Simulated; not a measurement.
# Bilayer SrPb2N2: surface electronic structure, part 2 of 3

Aim: the bands that angle-resolved photoemission would see on bilayer SrPb2N2, and the vacuum level. Spin–orbit coupling is left out of the bands unless a step names it.

DFT, LDA, plane-wave PAW, default files, scalar-relativistic.

So far, gap on the k-mesh (eV): step 2 (the crystal that the slab is cut from) 0.333.

### Step 4. Layer-resolved bands, DOS and potential (continued)

Peaks of A(k,E) at the labelled points: for each region the eleven nearest the zero at most, each over 6 % of that point's highest, and the highest may be left out; weight and spread sum the levels within three half widths or 0.3 eV, so near peaks share levels. Peaks of the spectral function, the first 40 of 98 rows:

```
point  weight on  E (eV)  A (1/eV)  weight near the peak  rms spread of levels (eV)
    K      total   -3.21     6.794                     2                      0.101
    K      total   -3.01     6.794                     2                      0.101
    K      total   -2.49     13.54                     4                      0.106
    K      total   -2.27     13.25                     4                      0.106
    K      total   -1.29     15.18                     4                      0.053
    K      total   -1.19     15.16                     4                      0.053
    K      total    1.51     6.232                     1                          0
    K      total    2.41     11.24                     2                      0.019
    K      total    3.23     13.96                     5                      0.108
    K      total    3.35     10.08                     5                      0.108
    K      total    3.47     13.85                     5                      0.108
    K        top   -3.89     1.215                 0.454                      0.083
    K        top   -3.71     1.928                 0.454                      0.083
    K        top   -3.21     2.077                 0.508                      0.098
    K        top   -3.01     1.354                 0.508                      0.098
    K        top   -2.27     5.059                 0.842                      0.044
    K        top   -1.19     4.689                 0.926                      0.046
    K        top    2.41     5.262                 0.944                      0.019
    K        top    3.23     1.756                 0.903                      0.108
    K        top    3.47     4.086                 0.903                      0.108
    K        top    4.59     4.059                 0.656                          0
    K     middle   -3.89     1.569                 0.341                       0.08
    K     middle   -3.71     0.796                 0.341                       0.08
    K     middle   -3.21     1.028                  0.33                      0.101
    K     middle   -3.01     1.235                  0.33                      0.101
    K     middle   -2.49     4.734                 0.764                      0.038
    K     middle   -1.29     3.939                 0.757                      0.044
    K     middle    1.51     3.632                 0.589                          0
    K     middle    3.23     4.867                 1.543                      0.093
    K     middle    3.35     4.267                 1.543                      0.093
    K     middle    3.45     2.736                 1.543                      0.093
    K     middle    4.59     0.338                 0.049                          0
    Γ      total   -1.95     6.835                     1                          0
    Γ      total   -1.55     28.92                     5                       0.02
    Γ      total   -0.91     25.74                     5                      0.114
    Γ      total   -0.63     7.285                     5                      0.114
    Γ      total   -0.03     6.575                     1                          0
    Γ      total    0.75     6.363                     1                          0
    Γ      total    1.29       6.9                     2                      0.093
    Γ      total    1.47     6.848                     2                      0.093
```

The DOS has structure finer than the step of the table below, so its rows give means over 1 eV, whole bins alone (the curve runs from -18.6 to 4.66 eV). Peaks (eV: height): total -16.1: 101; N 2p -7.4: 2.00, -3.0: 4.84, -2.1: 7.37, -1.2: 6.16; Pb 6p -3.0: 3.00, 2.4: 3.53, 3.7: 3.47, 4.5: 3.49; Pb 6s -12.6: 0.886, -7.4: 7.17, -1.0: 0.985; N 2s -16.5: 2.07, -12.3: 4.78, -11.7: 3.62, -7.2: 1.68.

DOS against E, zero at the valence-band maximum; means over each step; 7 of 9 lines; values in states/eV/cell:

```
E (eV)   total     N 2p    Pb 6p    Pb 6s     N 2s    Sr 5p   Sr 5s
   -18       0        0        0        0        0        0       0
   -17    5.74   0.0191    0.130   0.0376    0.578        0  0.0317
   -16    42.0    0.311    0.197   0.0698    0.323        0  0.0903
   -15    4.30   0.0520   0.0179  0.00421   0.0210        0  0.0125
   -14   0.308  0.00548   0.0181   0.0565    0.139   0.0109  0.0594
   -13    2.35   0.0409    0.230    0.351     1.15    0.354   0.120
   -12    5.25   0.0490    0.611    0.312     3.37    0.462  0.0610
   -11  0.0953   6.3e-4   0.0104  0.00236   0.0649  0.00995  1.8e-4
   -10       0        0        0        0        0        0       0
    -9  1.3e-4   8.9e-6   3.5e-5   5.8e-5   2.7e-5   1.0e-6  8.6e-7
    -8    3.34    0.558    0.250     2.12    0.326   0.0261  0.0265
    -7    4.55    0.770    0.201     2.85    0.635   0.0376  0.0137
    -6   0.111   0.0173  0.00128   0.0646   0.0260   4.6e-4  3.8e-4
    -5       0        0        0        0        0        0       0
    -4   0.921    0.445    0.381   0.0215   0.0158  0.00532  0.0258
    -3    6.17     3.49     2.04    0.109    0.113   0.0808   0.163
    -2    8.40     6.12     1.53    0.151   0.0655   0.0776   0.152
    -1    7.53     4.77     1.54    0.729   0.0234   0.0673   0.109
     0   0.978    0.672    0.100    0.139  0.00720  0.00606  0.0116
     1   0.821    0.265    0.364   0.0561   0.0682  0.00642  0.0137
     2    4.84     1.37     2.46    0.285    0.277   0.0270  0.0485
     3    4.42     1.03     1.96    0.200    0.172   0.0150  0.0393
     4    6.82     1.06     3.07    0.166    0.221   0.0170   0.122
```

Simulated valence spectra by photon energy, shown to 13 eV, since a deeper line would dwarf them at some energies; the 100 % can be that line's tail at the edge; this run's widths, added to any smearing of the DOS itself: Gaussian 0.45 eV, Lorentzian 0.1 eV plus 0.05 an eV of depth. Table of intensity by binding energy, zero at the valence-band maximum; values in % of the maximum within 13 eV:

```
binding energy (eV)  21.2 eV  150 eV  1486.7 eV  9251.7 eV
               -1.0     1.23    1.59       2.29       1.50
               -0.5     2.49    2.72       2.75       2.06
                0.0     13.3    12.1       5.86       6.72
                0.5     41.3    35.7       14.4       19.6
                1.0     87.4    73.9       28.4       40.2
                1.5     90.6    77.1       24.7       30.8
                2.0     99.7    86.4       24.4       26.2
                2.5     77.2    66.1       23.4       25.9
                3.0     65.7    55.2       24.8       29.2
                3.5     37.7    30.8       17.6       20.6
                4.0     9.86    9.04       7.90       7.49
                4.5     3.01    4.04       5.83       4.42
                5.0     1.86    3.48       6.18       4.62
                5.5     1.63    3.93       7.31       5.90
                6.0     2.19    6.13       10.4       9.89
                6.5     5.12    14.8       20.9       24.5
                7.0     13.6    35.3       46.0       62.3
                7.5     21.8    48.0       67.8       98.7
                8.0     10.8    25.0       39.5       52.3
                8.5     3.14    10.1       18.8       18.2
                9.0     1.29    6.86       15.0       10.7
                9.5    0.747    6.95       15.7       9.36
               10.0    0.509    8.51       18.2       9.83
               10.5    0.377    12.4       22.9       11.6
               11.0        -    23.6       33.3       16.1
               11.5        -    58.1       60.6       27.9
               12.0        -    94.7       91.7       42.8
               12.5        -    91.9       98.3       48.4
```

Maxima picked by a test of local sharpness, so broad peaks and shoulders can be missing; peaks within 0.45 eV of a curve's cut are left out. Valence peaks, by row:

```
photon energy (eV)  binding energy (eV)  height (% of the maximum within 13 eV)  main shell  its share (%)
              21.2                7.461                                   22.07        N 2p          67.29
              21.2                1.961                                     100        N 2p          89.42
              21.2                1.211                                   90.86        N 2p          86.24
               150                16.16                                   410.9       Pb 5d          88.53
               150                12.21                                     100        N 2s          86.96
               150                7.361                                   50.02        N 2s           49.7
               150                1.961                                   86.66        N 2p          93.07
               150                1.161                                    76.3        N 2p          92.68
              1487                16.16                                    1905       Pb 5d          91.39
              1487                12.36                                     100       Pb 5d          48.47
              1487                7.461                                   68.67       Pb 6s          68.41
              1487                3.011                                   24.89       Pb 6p             54
              1487                2.161                                   24.82       Pb 6p          44.92
              1487                1.111                                   29.23       Pb 6p          39.27
              9252                16.16                                   937.1       Pb 5d          94.24
              9252                12.41                                   48.65       Pb 5d          50.88
              9252                7.461                                     100       Pb 6s          90.09
              9252                3.011                                    29.3       Pb 6p          75.03
              9252                2.161                                   26.79       Pb 6p          68.18
              9252                1.111                                   41.08       Pb 6s          46.93
```

The planar mean, electrostatic potential oscillates, so the rows of the table below give means over windows of 1 Å about each position, cut where the curve ends. Its maxima inside the range that stand out by 2 % of the span (Å: eV): 10.0: -1.47, 11.8: -1.40, 15.1: 2.61, 18.5: -1.40, 20.3: -1.47. Its minima: 8.0: -10.4, 10.8: -18.8, 13.6: -10.4, 16.7: -10.4, 19.5: -18.8, 22.3: -10.4.

From the valence-band maximum. Table of planar mean, electrostatic potential by z; means over each step:

z (Å), planar mean, electrostatic potential (eV) and a bar from the least value:
```
        0        4.5 ##############################
        1        4.5 ##############################
        2        4.5 ##############################
        3        4.5 ##############################
        4        4.5 ##############################
        5        4.5 ##############################
        6        4.1 #############################
        7       -0.2 #######################
        8       -9.6 ########
        9       -6.0 #############
       10       -4.5 ################
       11      -14.3 
       12       -3.2 ##################
       13       -7.6 ###########
       14       -8.0 ##########
       15        1.6 #########################
       16       -4.9 ###############
       17       -9.0 #########
       18       -4.1 ################
       19      -10.3 ######
       20       -8.4 #########
       21       -4.6 ################
       22       -9.4 ########
       23       -3.6 #################
       24        3.8 #############################
       25        4.4 ##############################
       26        4.5 ##############################
       27        4.5 ##############################
       28        4.5 ##############################
       29        4.5 ##############################
       30        4.5 ##############################
```

Shapes are the site's partial DOS without matrix elements, which overweights lines from ligand s bands. Table of intensity by emission energy less the core level's binding energy, zero at the valence-band maximum; read off at these points; values in % of the unpolarised maximum:

```
emission energy less the core level's binding energy (eV)    N K  N K, E along x  N K, E along y  N K, E along z
                                                   -18.50  0.228           0.232           0.232           0.220
                                                   -18.00  0.344           0.349           0.349           0.333
                                                   -17.50  0.614           0.622           0.622           0.598
                                                   -17.00   1.29            1.31            1.31            1.26
                                                   -16.50   2.44            2.49            2.49            2.36
                                                   -16.00   3.01            3.08            3.08            2.86
                                                   -15.50   2.37            2.50            2.50            2.10
                                                   -15.00   1.38            1.50            1.50            1.13
                                                   -14.50  0.751           0.783           0.783           0.687
                                                   -14.00  0.564           0.515           0.515           0.662
                                                   -13.50  0.616           0.483           0.483           0.883
                                                   -13.00  0.799           0.568           0.568            1.26
                                                   -12.50  0.949           0.701           0.701            1.44
                                                   -12.00  0.867           0.702           0.702            1.20
                                                   -11.50  0.632           0.543           0.543           0.811
                                                   -11.00  0.465           0.441           0.441           0.511
                                                   -10.50  0.444           0.460           0.460           0.410
                                                   -10.00  0.524           0.570           0.570           0.432
                                                    -9.50  0.722           0.809           0.809           0.548
                                                    -9.00   1.25            1.42            1.42           0.890
                                                    -8.50   3.15            3.71            3.71            2.04
                                                    -8.00   8.89            10.9            10.9            4.78
                                                    -7.50   14.5            17.7            17.7            8.16
                                                    -7.44   14.6            17.7            17.7            8.45
                                                    -7.00   10.9            12.2            12.2            8.18
                                                    -6.50   5.00            4.98            4.98            5.04
                                                    -6.00   2.31            2.25            2.25            2.45
                                                    -5.50   1.68            1.71            1.71            1.62
                                                    -5.00   1.99            2.03            2.03            1.89
                                                    -4.50   3.78            3.91            3.91            3.52
                                                    -4.00   12.4            12.8            12.8            11.6
                                                    -3.50   34.7            33.9            33.9            36.3
                                                    -3.00   59.0            55.2            55.2            66.5
                                                    -2.50   80.0            81.6            81.6            76.8
                                                    -2.00   98.7             113             113            69.7
                                                    -1.84  100.0             116             116            68.7
                                                    -1.50   96.1             103             103            81.9
                                                    -1.00   81.3            67.3            67.3             109
                                                    -0.94   78.3            62.6            62.6             109
                                                    -0.50   46.7            30.4            30.4            79.4
                                                     0.00   17.2            9.60            9.60            32.5
                                                     0.50   4.49            2.77            2.77            7.92
                                                     1.00   1.56            1.29            1.29            2.09
```

Window up to 4.7 eV. Shell moments, by row:

```
element  shell  occupied states an atom  centre of occupied part (eV)  rms width of occupied part (eV)  centre up to the window's top (eV)  rms width up to the window's top (eV)
     Pb     6s                    1.753                        -7.091                            3.207                              -6.152                                  4.219
     Pb     6p                    1.814                        -4.415                            4.379                             -0.3352                                  4.855
     Pb     5d                    9.985                         -16.1                           0.9548                              -16.08                                  1.133
      N     2s                    1.716                        -11.81                                3                              -10.32                                   5.27
      N     2p                     4.33                        -2.691                            2.723                               -1.66                                  3.307
     Sr     5s                   0.4384                         -7.52                            5.911                              -4.801                                  7.032
     Sr     4p                    5.383                        -15.75                           0.4607                              -15.75                                 0.4607
     Sr     5p                   0.5691                        -9.944                            4.236                              -9.233                                  5.049
```

Shapes are the site's partial DOS without matrix elements, which overweights lines from ligand s bands. Emission peaks, by row:

```
          line  energy (eV)  height (%)
           N K       -7.461       14.66
           N K       -1.861         100
N K, E along x       -7.461        17.8
N K, E along x       -1.861       115.7
N K, E along y       -7.461        17.8
N K, E along y       -1.861       115.7
N K, E along z       -7.261       8.839
N K, E along z       -2.511       76.91
N K, E along z      -0.9615       109.8
```

The spectra weight each projected shell by its atomic cross section (Dirac–Hartree–Slater) and angular factor, for linear light with the analyser at 10° from the polarisation. Broadening, on top of any smearing of the DOS itself: a Gaussian of 0.45 eV and a Lorentzian of 0.1 eV plus 0.05 times the binding energy (full widths), Fermi edge at 20 K. Each atom is damped by exp[−depth/(λ cos θ)], θ = 0° from the normal, λ from the universal curve. Curves are cut 10 eV under the photon energy, above any shell that the free atom's threshold puts out of reach, or at the lower edge of the window: 10.8 eV at 21.2 eV, 18.7 eV at 150 eV, 18.7 eV at 1486.7 eV and 18.7 eV at 9251.7 eV. Dipole terms alone, which is rough above 3 keV; no background, satellites or final-state effects.

How the area divides among the shells (%):

```
shell  21.2 eV  150 eV  1486.7 eV  9251.7 eV
Pb 6s      3.0     1.5        2.4        8.7
Pb 6p     13.5     0.4        1.3        4.0
Pb 5d      0.0    52.3       81.3       78.8
 N 2s      0.0    20.1        2.9        1.1
 N 2p     83.5    18.5        0.2        0.0
Sr 4p      0.0     7.0       12.0        7.2
```

Cross sections used, in Mb an electron:

```
shell  21.2 eV  150 eV  1486.7 eV  9251.7 eV
Pb 6s     0.31   0.010     4.9e-4     2.0e-5
Pb 6p     0.99  0.0060     2.8e-4     9.6e-6
Pb 5d        -   0.051     0.0037     4.3e-5
 N 2s        -    0.12     5.8e-4     2.6e-6
 N 2p      3.1   0.053     2.8e-5     2.1e-8
Sr 4p        -   0.046     0.0018     1.5e-5
```

Measured cost: 18 s on 4 threads of Intel Xeon at 2.60GHz (Ice Lake), shared host (SCF, states at listed k-points, fields at the nuclei and DOS, LDA, SrPb2N2, 10 atoms, k-mesh 12×12×1, cutoff 420 eV).

(Continued in part 3 of 3.)

[Logs are printed without paths, hosts, clocks, repeated set-up lines and the standing remarks that a program may print on its own settings, such as how far it seeks lower states.]

[Hosts, paths, dates, database ids (printed as entryN), source tags and the programs' standing remarks are cut or masked in the printed files.]

[Maps of the electrostatic potential energy from the program leave out the sawtooth potential of an applied field or a dipole correction, so their vacuum need not be flat; work functions include it.]
